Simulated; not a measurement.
## Optical spectrum of GePt, level by level

Settings are changed, step by step, from a base run on GePt.

Method: DFT, PBE, plane-wave PAW, default files, scalar-relativistic, independent-particle optical response without local fields.

### 1. The starting structure

Symmetry: Pnma, No. 62, orthorhombic system. The conventional cell has a = 5.719 Å, b = 3.697 Å, c = 6.084 Å, α = 90.00°, β = 90.00°, γ = 90.00°. Pt has 6 Ge at 2.48 to 2.65 Å nearest. Ge has 6 Pt at 2.48 to 2.65 Å nearest. Farther neighbours are not listed.

### 2. Spectrum

With the density converged, the vertical transitions are summed over the zone.

input.yaml

```yaml
crystal:
  lattice:
    - [5.719, 0.0, 0.0]
    - [0.0, 3.697, 0.0]
    - [0.0, 0.0, 6.084]
  atoms:
    - { symbol: Pt, position: [0.0005, 0.75, 0.8092] }
    - { symbol: Pt, position: [0.4995, 0.25, 0.3092] }
    - { symbol: Pt, position: [0.5005, 0.75, 0.6908] }
    - { symbol: Pt, position: [0.9995, 0.25, 0.1908] }
    - { symbol: Ge, position: [0.815, 0.75, 0.41] }
    - { symbol: Ge, position: [0.685, 0.25, 0.91] }
    - { symbol: Ge, position: [0.315, 0.75, 0.09] }
    - { symbol: Ge, position: [0.185, 0.25, 0.59] }
kpoints:
  mp_grid: { grid: [4, 6, 4] }
scf:
  occupations: { method: fermi_dirac, width: 0.05 }
hamiltonian:
  xc: pbe
  pseudopotentials: { kind: paw }
output:
  optics:
    e_range: [0, 14]
    de: 0.05
    sigma: 0.15
    drude_damping: 0.03
    nscf_kmesh: { grid: [4, 6, 4] }
    bands: { spectra_wanted_up_to: 14 }
```

Command:

```
$ dft run input.yaml --threads 4 --pin off --max-ram 8192MiB --backend cpu --events-out ev --progress --plain --runs-dir out
```

Numbers of over 12 decimals in the logs are rounded to 6 here.

The program printed:

```text
[...]
Crystal: 8 atoms, lattice volume = 128.635 Å³
Basis set: ecut = 420 eV, 2527 PW (Γ)
Bands: 77, of which v1, the nominal top of the filled ones, is band 64 counted from 1 (63 counted from 0)
[...]
Space group: Pnma (ITA 62), of the structure as read, at distance tolerance 5.0e-5 Å
k-points: 36 of 96
[...]
SCF 1 converged in 10 iterations: F = -67275.598529 eV  dr2 = 4.18e-12
[...]
SCF converged after 10 iterations
Free energy (F): -67275.598529 eV
[...]
Fermi energy:    18.090047 eV
[...]
(head of the table of spectra)
# intraband_term = drude
# n_periodic_directions = 3
# eps1_interband_at_0(xx yy zz xy xz yz) = 58.733719 120.141147 77.757571 0.000000 0.000000 0.000000
# eps1_interband_at_0_completed(xx yy zz) = 58.913260 120.323272 77.938756
# k_sum = mesh_cells
# eps2_relative_error = 0.0011
# drude_weight_relative_error = 0.0149
# eps1_interband_at_0_relative_error = 0.0105
# f_sum_interband_n_eff(xx yy zz) = 62.232944 61.268229 62.125205
# f_sum_interband_n_eff_momentum_only(xx yy zz) = 43.282885 42.544739 43.310377
# fermi_ev = 18.093938
# fermi_mp_grid = 4 6 4
# fermi_mp_shift = 0 0 0
# occupation_method = fermi_dirac
# smearing_width_ev = 5e-2
# drude_damping_ev = 3e-2
# drude_plasma_energy_squared_ev2(xx yy zz xy xz yz) = 17.368765 23.893079 17.202097 0.000000 0.000000 0.000000
# drude_plasma_energy_ev(xx yy zz) = 4.167585 4.888055 4.147541
# f_sum_intraband_n_eff(xx yy zz) = 1.620366 2.229032 1.604817
# f_sum_n_eff(xx yy zz) = 63.853309 63.497261 63.730022 of n_electrons = 128.000000
```

Elapsed: 4.5 min, on 4 threads of AMD EPYC 9R14 (Zen 4), shared host; peak memory 2.7 GiB; 14 min of CPU time.

Read-outs, printed or worked out from the files:

- main peak of the optical conductivity above 1 eV, first axis: 5.878 eV
- Drude plasma energy, first axis: 4.168 eV
- bands summed: 122
- spectra valid up to: 25.40 eV
- program's estimate of the k-sum error in Im epsilon: 0.11 %
- electrons in the f-sum: 63.85

The Im ε has structure finer than the step of the table below, so its rows give means over 0.5 eV, whole bins alone (the curve runs from 0.3 to 14 eV). Peaks (eV: height): E ∥ x 0.75: 39.9; E ∥ y 2.20: 28.4; E ∥ z 2.50: 25.4, 4.40: 16.9.

Im ε against photon energy; means over each step:

| photon energy (eV) | E ∥ x | E ∥ y | E ∥ z |
| --- | --- | --- | --- |
| 1.0 | 27.9 | 39.5 | 19.7 |
| 1.5 | 22.1 | 23.9 | 15.1 |
| 2.0 | 20.6 | 24.7 | 17.1 |
| 2.5 | 21.1 | 22.9 | 22.2 |
| 3.0 | 19.0 | 14.6 | 15.1 |
| 3.5 | 16.4 | 10.6 | 12.9 |
| 4.0 | 12.8 | 9.87 | 13.5 |
| 4.5 | 12.4 | 9.94 | 16.6 |
| 5.0 | 10.9 | 9.51 | 14.1 |
| 5.5 | 10.4 | 10.0 | 10.7 |
| 6.0 | 9.81 | 9.48 | 10.4 |
| 6.5 | 8.53 | 8.52 | 8.42 |
| 7.0 | 6.94 | 7.34 | 7.53 |
| 7.5 | 5.92 | 6.01 | 6.41 |
| 8.0 | 5.42 | 5.33 | 5.68 |
| 8.5 | 4.56 | 4.38 | 4.70 |
| 9.0 | 4.06 | 3.99 | 4.07 |
| 9.5 | 3.71 | 4.02 | 3.49 |
| 10.0 | 3.43 | 3.68 | 3.09 |
| 10.5 | 3.39 | 3.48 | 3.02 |
| 11.0 | 2.98 | 3.16 | 2.91 |
| 11.5 | 2.87 | 2.81 | 2.63 |
| 12.0 | 2.41 | 2.66 | 2.55 |
| 12.5 | 2.17 | 2.15 | 2.46 |
| 13.0 | 2.19 | 2.00 | 2.48 |
| 13.5 | 2.05 | 1.96 | 2.27 |

### 3. Functional LDA

Another local or semilocal functional on the same cell shows how much of the result is the choice of functional.

This step: DFT, LDA, plane-wave PAW, default files, scalar-relativistic, independent-particle optical response without local fields.

Edit input.yaml of step 2 so:

```diff
@@ -19,3 +19,3 @@
 hamiltonian:
-  xc: pbe
+  xc: lda
   pseudopotentials: { kind: paw }
```

The program printed:

```text
[...]
Crystal: 8 atoms, lattice volume = 128.635 Å³
Basis set: ecut = 420 eV, 2527 PW (Γ)
Bands: 77, of which v1, the nominal top of the filled ones, is band 64 counted from 1 (63 counted from 0)
[...]
k-points: 36 of 96
[...]
SCF 1 converged in 10 iterations: F = -65846.892016 eV  dr2 = 9.55e-12
[...]
SCF converged after 10 iterations
Free energy (F): -65846.892016 eV
[...]
Fermi energy:    17.695692 eV
[...]
(head of the table of spectra)
# intraband_term = drude
# n_periodic_directions = 3
[...]
# eps1_interband_at_0_completed(xx yy zz) = 59.991425 124.612826 78.133374
# k_sum = mesh_cells
# eps2_relative_error = 0.0012
# drude_weight_relative_error = 0.0155
# eps1_interband_at_0_relative_error = 0.0133
# f_sum_interband_n_eff(xx yy zz) = 62.375505 61.360606 62.216415
# f_sum_interband_n_eff_momentum_only(xx yy zz) = 43.399956 42.636602 43.397600
# fermi_ev = 17.698324
# fermi_mp_grid = 4 6 4
# fermi_mp_shift = 0 0 0
# occupation_method = fermi_dirac
# smearing_width_ev = 5e-2
# drude_damping_ev = 3e-2
[...]
# drude_plasma_energy_ev(xx yy zz) = 4.085977 4.860244 4.122028
# f_sum_intraband_n_eff(xx yy zz) = 1.557528 2.203739 1.585134
# f_sum_n_eff(xx yy zz) = 63.933034 63.564346 63.801549 of n_electrons = 128.000000
```

It took 4.5 min on 4 threads; peak memory 2.7 GiB.

Read-outs, printed or worked out from the files:

* main peak of the optical conductivity above 1 eV, first axis: 3.240 eV
* Drude plasma energy, first axis: 4.086 eV
* spectra valid up to: 25.43 eV
* program's estimate of the k-sum error in Im epsilon: 0.12 %
* electrons in the f-sum: 63.93

The Im ε, E ∥ x has structure finer than the step of the table below, so its rows give means over 0.5 eV, whole bins alone (the curve runs from 0.3 to 14 eV). Peaks (eV: height): base run 0.75: 39.9; functional LDA 0.80: 39.9.

The runs together, line E ∥ x. The Im ε, E ∥ x by photon energy; means over each step:

| photon energy (eV) | base run | functional LDA |
| --- | --- | --- |
| 1.0 | 27.9 | 29.8 |
| 1.5 | 22.1 | 23.4 |
| 2.0 | 20.6 | 21.3 |
| 2.5 | 21.1 | 21.4 |
| 3.0 | 19.0 | 19.4 |
| 3.5 | 16.4 | 16.2 |
| 4.0 | 12.8 | 13.0 |
| 4.5 | 12.4 | 12.4 |
| 5.0 | 10.9 | 11.0 |
| 5.5 | 10.4 | 10.6 |
| 6.0 | 9.81 | 9.68 |
| 6.5 | 8.53 | 8.48 |
| 7.0 | 6.94 | 6.85 |
| 7.5 | 5.92 | 5.91 |
| 8.0 | 5.42 | 5.33 |
| 8.5 | 4.56 | 4.48 |
| 9.0 | 4.06 | 4.00 |
| 9.5 | 3.71 | 3.64 |
| 10.0 | 3.43 | 3.38 |
| 10.5 | 3.39 | 3.36 |
| 11.0 | 2.98 | 2.94 |
| 11.5 | 2.87 | 2.82 |
| 12.0 | 2.41 | 2.36 |
| 12.5 | 2.17 | 2.15 |
| 13.0 | 2.19 | 2.17 |
| 13.5 | 2.05 | 2.04 |

The conductivity's main peak above 1 eV, at 5.88 eV before, now lies at 3.24 eV and the Drude plasma energy along the first axis goes from 4.17 to 4.09 eV, at about the same cost.

### 4. Functional r2SCAN

Against step 2, at the same geometry, the functional and the cutoff change.

One rung up from the GGA: a meta-GGA.

This step: DFT, r2SCAN, plane-wave PAW, default files, scalar-relativistic, independent-particle optical response without local fields.

Edit input.yaml of step 3 so:

```diff
@@ -19,3 +19,3 @@
 hamiltonian:
-  xc: lda
+  xc: r2scan
   pseudopotentials: { kind: paw }
```

Total energies of two functionals don't compare. The cutoff isn't typed and follows the default for these files.

The program printed:

```text
[...]
Crystal: 8 atoms, lattice volume = 128.635 Å³
Basis set: ecut = 500 eV, 3251 PW (Γ), exchange–correlation on 180×108×180 points (64 copies of the dense FFT grid, shifted against one another)
Bands: 77, of which v1, the nominal top of the filled ones, is band 64 counted from 1 (63 counted from 0)
[...]
k-points: 36 of 96
[...]
SCF 1 converged in 11 iterations: F = -67362.534252 eV  dr2 = 3.87e-12
[...]
SCF converged after 11 iterations
Free energy (F): -67362.534252 eV
[...]
Fermi energy:    17.968025 eV
[...]
(head of the table of spectra)
# intraband_term = drude
# n_periodic_directions = 3
[...]
# eps1_interband_at_0_completed(xx yy zz) = 55.569602 110.065824 75.336948
# k_sum = mesh_cells
# eps2_relative_error = 0.0013
# drude_weight_relative_error = 0.0167
# eps1_interband_at_0_relative_error = 0.0106
# f_sum_interband_n_eff(xx yy zz) = 64.708947 63.847008 64.701842
# f_sum_interband_n_eff_momentum_only(xx yy zz) = 41.302342 40.664396 41.405353
# fermi_ev = 17.972094
# fermi_mp_grid = 4 6 4
# fermi_mp_shift = 0 0 0
# occupation_method = fermi_dirac
# smearing_width_ev = 5e-2
# drude_damping_ev = 3e-2
[...]
# drude_plasma_energy_ev(xx yy zz) = 4.388705 5.025247 4.282935
# f_sum_intraband_n_eff(xx yy zz) = 1.796871 2.355912 1.711304
# f_sum_n_eff(xx yy zz) = 66.505818 66.202919 66.413146 of n_electrons = 128.000000
```

Run time: 7.3 min. Hardware: 4 threads; peak memory 3.1 GiB.

Read-outs, printed or worked out from the files:

| Property | Result |
| --- | --- |
| main peak of the optical conductivity above 1 eV, first axis | 6.226 eV |
| Drude plasma energy, first axis | 4.389 eV |
| spectra valid up to | 26.63 eV |
| program's estimate of the k-sum error in Im epsilon | 0.13 % |
| electrons in the f-sum | 66.51 |

The Im ε, E ∥ x has structure finer than the step of the table below, so its rows give means over 0.5 eV, whole bins alone (the curve runs from 0.3 to 14 eV). Peaks (eV: height): base run 0.75: 39.9; functional r2SCAN 0.75: 38.6, 1.70: 21.4.

The runs together, line E ∥ x. Im ε, E ∥ x against photon energy; means over each step:

| photon energy (eV) | base run | functional r2SCAN |
| --- | --- | --- |
| 1.0 | 27.9 | 25.7 |
| 1.5 | 22.1 | 18.7 |
| 2.0 | 20.6 | 19.1 |
| 2.5 | 21.1 | 20.3 |
| 3.0 | 19.0 | 18.5 |
| 3.5 | 16.4 | 16.4 |
| 4.0 | 12.8 | 12.9 |
| 4.5 | 12.4 | 12.2 |
| 5.0 | 10.9 | 10.6 |
| 5.5 | 10.4 | 9.96 |
| 6.0 | 9.81 | 9.63 |
| 6.5 | 8.53 | 8.72 |
| 7.0 | 6.94 | 7.62 |
| 7.5 | 5.92 | 6.14 |
| 8.0 | 5.42 | 5.35 |
| 8.5 | 4.56 | 4.98 |
| 9.0 | 4.06 | 4.21 |
| 9.5 | 3.71 | 3.79 |
| 10.0 | 3.43 | 3.49 |
| 10.5 | 3.39 | 3.20 |
| 11.0 | 2.98 | 3.18 |
| 11.5 | 2.87 | 2.93 |
| 12.0 | 2.41 | 2.82 |
| 12.5 | 2.17 | 2.49 |
| 13.0 | 2.19 | 2.11 |
| 13.5 | 2.05 | 2.12 |

The conductivity's main peak above 1 eV goes from 5.88 to 6.23 eV and the Drude plasma energy along the first axis goes from 4.17 to 4.39 eV, at 1.6 times the base run's time.

### 5. Spin-orbit coupling

Spin-orbit coupling splits p, d and f bands, most on heavy atoms, and doubles the states to solve for.

This step: DFT, PBE, plane-wave PAW, default files, with spin-orbit coupling, independent-particle optical response without local fields.

Edit input.yaml of step 4 so:

```diff
@@ -19,4 +19,7 @@
 hamiltonian:
-  xc: r2scan
-  pseudopotentials: { kind: paw }
+  xc: pbe
+  pseudopotentials: { kind: paw_fr }
+magnetization:
+  noncollinear: true
+  spin_orbit: true
 output:
```

The program printed:

```text
Engine: dft, x86_64-unknown-linux-gnu
Pseudopotentials: kind: paw_fr
Pseudopotential: Pt, paw_fr, valence charge 18, recommended cutoff 420 eV (normal), Pt.paw#standard-fr
Pseudopotential: Ge, paw_fr, valence charge 14, recommended cutoff 420 eV (normal), Ge.paw#standard-fr
Functional definition: PBE
  parameter kappa = 0.804
  parameter beta = 0.066725
  exchange = pbe_x(kappa = kappa, mu = beta*pi^2/3)
  correlation = pbe_c(beta = beta)
non-collinear run that drives no moment, with spin-orbit: no starting moment large enough to seed its density (crystal.atoms[].spin), no starting occupations that ask for one, no magnetisation constraint and no magnetic field, so the semilocal B_xc is pinned to zero
Crystal: 8 atoms, lattice volume = 128.635 Å³
Basis set: ecut = 420 eV, 2527 PW (Γ)
Bands: 154, of which v1, the nominal top of the filled ones, is band 128 counted from 1 (127 counted from 0)
Symmetry: 8 space group operations + 8 with time reversal
Magnetic group: BNS 62.442 (UNI 540), of the structure as read, at distance tolerance 5.0e-5 Å
k-points: 36 of 96
Projection manifold: j_resolved (fully-relativistic pseudo-atomic orbitals)
Non-local potential: Pt, projectors of the file, l = 0: 3, l = 1: 4, l = 2: 4, l = 3: 2
Non-local potential: Ge, projectors of the file, l = 0: 2, l = 1: 4, l = 2: 6, l = 3: 2
PAW form: soft (Blöchl's): semilocal exchange-correlation on the pseudo side does not see the compensation charge
PAW one-centre angular grid: Pt, 590 points (default); XC on 64 Gauss nodes
PAW one-centre angular grid: Ge, 590 points (default); XC on 64 Gauss nodes
Initial density: superposition of atomic densities (chi_scale 0.1, normalization cell, long waves kept (reshape's long-wave potential 0.00 eV rms))
Initial wavefunctions: pseudopotential atomic-orbital guess
Functional: x = pbe(κ = 0.804, μ = 0.219515), c = pbe(β = 0.066725)
SCF iter   1: F=—  HF=-67418.143637 eV  |F-HF|=—  |Δ(HF+E_count)|=         —  Δρ=1.03e-1  dr2=1.80e1  dr2_m=0.00e0 (ungated)  ethr=3.10e-3  |M|=0.00e0 ∫|m|=0.00e0 μB  |m|>n=0.0e0 m-floor=0.0e0 τ_xc=0.0e0  β_m=0.30  ⟨swp⟩=5.2  Hψ=11094  notcnv=0  defer=170
preconditioner: auto → Kerker (q_TF=auto, 2.726 Å⁻¹)  [metal: Δε(μ)=0.023 eV  Ē_g=17.689 eV  σ=0.050 eV  W_gap=0.11  n_scr=42 (ndim 8)  ℏωp=32.1 eV  f_vac=0.000  D(μ)=2.69/eV (n_scr^D=10)]
spin=Noncollinear: Kerker preconditioning applied to the charge; magnetization (m_x, m_y, m_z) channels mix plain (no charge-response kernel on spin).
SCF iter   2: F=—  HF=-67415.349155 eV  |F-HF|=—  |Δ(HF+E_count)|=    2.79e0  Δρ=5.84e-2  dr2=5.34e0  dr2_m=0.00e0 (ungated)  ethr=3.10e-3  |M|=0.00e0 ∫|m|=0.00e0 μB  |m|>n=0.0e0 m-floor=0.0e0 τ_xc=0.0e0  β_m=0.47  ⟨swp⟩=2.0  Hψ=4015  notcnv=0  defer=528
SCF iter   3: F=—  HF=-67414.232968 eV  |F-HF|=—  |Δ(HF+E_count)|=    1.12e0  Δρ=1.42e-2  dr2=1.18e-1  dr2_m=0.00e0 (ungated)  ethr=3.10e-3  |M|=0.00e0 ∫|m|=0.00e0 μB  |m|>n=0.0e0 m-floor=0.0e0 τ_xc=0.0e0  β_m=0.69  ⟨swp⟩=2.2  Hψ=3601  notcnv=0  defer=528
SCF iter   4: F=—  HF=-67414.262075 eV  |F-HF|=—  |Δ(HF+E_count)|=   2.91e-2  Δρ=3.10e-3  dr2=1.02e-2  dr2_m=0.00e0 (ungated)  ethr=9.19e-5  |M|=0.00e0 ∫|m|=0.00e0 μB  |m|>n=0.0e0 m-floor=0.0e0 τ_xc=0.0e0  β_m=0.64  ⟨swp⟩=3.0  Hψ=5524  notcnv=0  defer=586
SCF iter   5: F=—  HF=-67414.257173 eV  |F-HF|=—  |Δ(HF+E_count)|=   4.90e-3  Δρ=1.21e-3  dr2=2.01e-3  dr2_m=0.00e0 (ungated)  ethr=7.99e-6  |M|=0.00e0 ∫|m|=0.00e0 μB  |m|>n=0.0e0 m-floor=0.0e0 τ_xc=0.0e0  β_m=0.82  ⟨swp⟩=2.6  Hψ=4475  notcnv=0  defer=586
SCF iter   6: F=—  HF=-67414.257607 eV  |F-HF|=—  |Δ(HF+E_count)|=   4.33e-4  Δρ=4.80e-4  dr2=3.79e-4  dr2_m=0.00e0 (ungated)  ethr=1.57e-6  |M|=0.00e0 ∫|m|=0.00e0 μB  |m|>n=0.0e0 m-floor=0.0e0 τ_xc=0.0e0  β_m=0.91  ⟨swp⟩=2.1  Hψ=4791  notcnv=0  defer=586
SCF iter   7: F=—  HF=-67414.257688 eV  |F-HF|=—  |Δ(HF+E_count)|=   8.18e-5  Δρ=1.31e-4  dr2=3.02e-5  dr2_m=0.00e0 (ungated)  ethr=2.96e-7  |M|=0.00e0 ∫|m|=0.00e0 μB  |m|>n=0.0e0 m-floor=0.0e0 τ_xc=0.0e0  β_m=0.95  ⟨swp⟩=2.2  Hψ=3613  notcnv=0  defer=586
SCF iter   8: F=—  HF=-67414.257707 eV  |F-HF|=—  |Δ(HF+E_count)|=   1.91e-5  Δρ=3.23e-5  dr2=1.66e-6  dr2_m=0.00e0 (ungated)  ethr=2.36e-8  |M|=0.00e0 ∫|m|=0.00e0 μB  |m|>n=0.0e0 m-floor=0.0e0 τ_xc=0.0e0  β_m=0.98  ⟨swp⟩=2.0  Hψ=3450  notcnv=0  defer=586
SCF iter   9: F=—  HF=-67414.257410 eV  |F-HF|=—  |Δ(HF+E_count)|=   2.97e-4  Δρ=6.82e-6  dr2=7.90e-8  dr2_m=0.00e0 (ungated)  ethr=1.30e-9  |M|=0.00e0 ∫|m|=0.00e0 μB  |m|>n=0.0e0 m-floor=0.0e0 τ_xc=0.0e0  β_m=0.99  ⟨swp⟩=2.0  Hψ=3487  notcnv=0  defer=586
SCF iter  10: F=—  HF=-67414.257410 eV  |F-HF|=—  |Δ(HF+E_count)|=   1.05e-8  Δρ=1.56e-6  dr2=4.23e-9  dr2_m=0.00e0 (ungated)  ethr=6.17e-11  |M|=0.00e0 ∫|m|=0.00e0 μB  |m|>n=0.0e0 m-floor=0.0e0 τ_xc=0.0e0  β_m=0.99  ⟨swp⟩=2.0  Hψ=4207  notcnv=0  defer=586
SCF iter  11: F=—  HF=-67414.257410 eV  |F-HF|=—  |Δ(HF+E_count)|=  5.38e-10  Δρ=6.39e-7  dr2=6.79e-10  dr2_m=0.00e0 (ungated)  ethr=3.30e-12  |M|=0.00e0 ∫|m|=0.00e0 μB  |m|>n=0.0e0 m-floor=0.0e0 τ_xc=0.0e0  β_m=1.00  ⟨swp⟩=3.0  Hψ=4817  notcnv=0  defer=586
SCF iter  12: F=—  HF=-67414.257410 eV  |F-HF|=—  |Δ(HF+E_count)|=    0.00e0  Δρ=1.90e-7  dr2=8.75e-11  dr2_m=0.00e0 (ungated)  ethr=1.00e-12  |M|=0.00e0 ∫|m|=0.00e0 μB  |m|>n=0.0e0 m-floor=0.0e0 τ_xc=0.0e0  β_m=1.00  ⟨swp⟩=2.4  Hψ=3470  notcnv=0  defer=586
SCF iter  13: F=-67414.257410 eV  HF=-67414.257410 eV  |F-HF|=1.46e-11  |Δ(HF+E_count)|=    0.00e0  Δρ=5.07e-8  dr2=3.93e-12  dr2_m=0.00e0 (ungated)  ethr=1.00e-12  |M|=0.00e0 ∫|m|=0.00e0 μB  |m|>n=0.0e0 m-floor=0.0e0 τ_xc=0.0e0  ⟨swp⟩=8.0  Hψ=9899  notcnv=0
SCF 1 converged in 13 iterations: F = -67414.257410 eV  dr2 = 3.93e-12
[...]
NSCF: frozen V_eff on 36 k-points
```

It took 14 min on 4 threads; peak memory 2.8 GiB.

The run was cut off at the time limit after its SCF cycle had converged; no result of it is taken.

### 6. Runs side by side

Missteps, static runs and runs along another axis are left out of this table.

Times are for 4 threads of AMD EPYC 9R14 (Zen 4), shared host. The series side by side:

| no. | run | main peak of the optical conductivity above 1 eV, first axis (eV) | Drude plasma energy, first axis (eV) | time | memory (GiB) |
| --- | --- | --- | --- | --- | --- |
| 1 | spectrum | 5.878 | 4.168 | 4.5 min | 2.7 |
| 2 | functional LDA | 3.240 | 4.086 | 4.5 min | 2.7 |
| 3 | functional r2SCAN | 6.226 | 4.389 | 7.3 min | 3.1 |

### 7. Results

| Property | Result |
| --- | --- |
| main peak of the optical conductivity above 1 eV, first axis | 5.88 eV |
| Drude plasma energy, first axis | 4.17 eV |

**Reading.** The Drude plasma energy along the first axis moves most in “functional r2SCAN” (+5 %) and “functional LDA” (-2 %). Along x the bare Drude plasma energy is 4.2 eV; Re ε first rises through zero at 0.63 eV, far lower, because interband transitions screen the carriers. Im ε is 35 there, so the loss peak at that energy is weak. In the base run ε includes the program's bounded estimate of what the bands above those summed add. The carriers' damping of 0.03 eV is typed, not computed; at 0.8 eV the carriers give 3 % of Im ε along the first axis; the rest comes from the sum over bands, which at low energy also holds close bands and the noise of the mesh. Spin-orbit coupling is left out of the base run although heavy atoms are present. The Fermi-Dirac width of 0.05 eV acts as an electron temperature of 580 K in the carriers' term. Besides steps told in other documents, this task had 1 step that ran out of time; those not told in a step above aren't shown.

[Logs are printed without paths, hosts, clocks, repeated set-up lines and the standing remarks that a program may print on its own settings, such as how far it seeks lower states.]

[Hosts, paths, dates, database ids (printed as entryN), source tags and the programs' standing remarks are cut or masked in the printed files.]
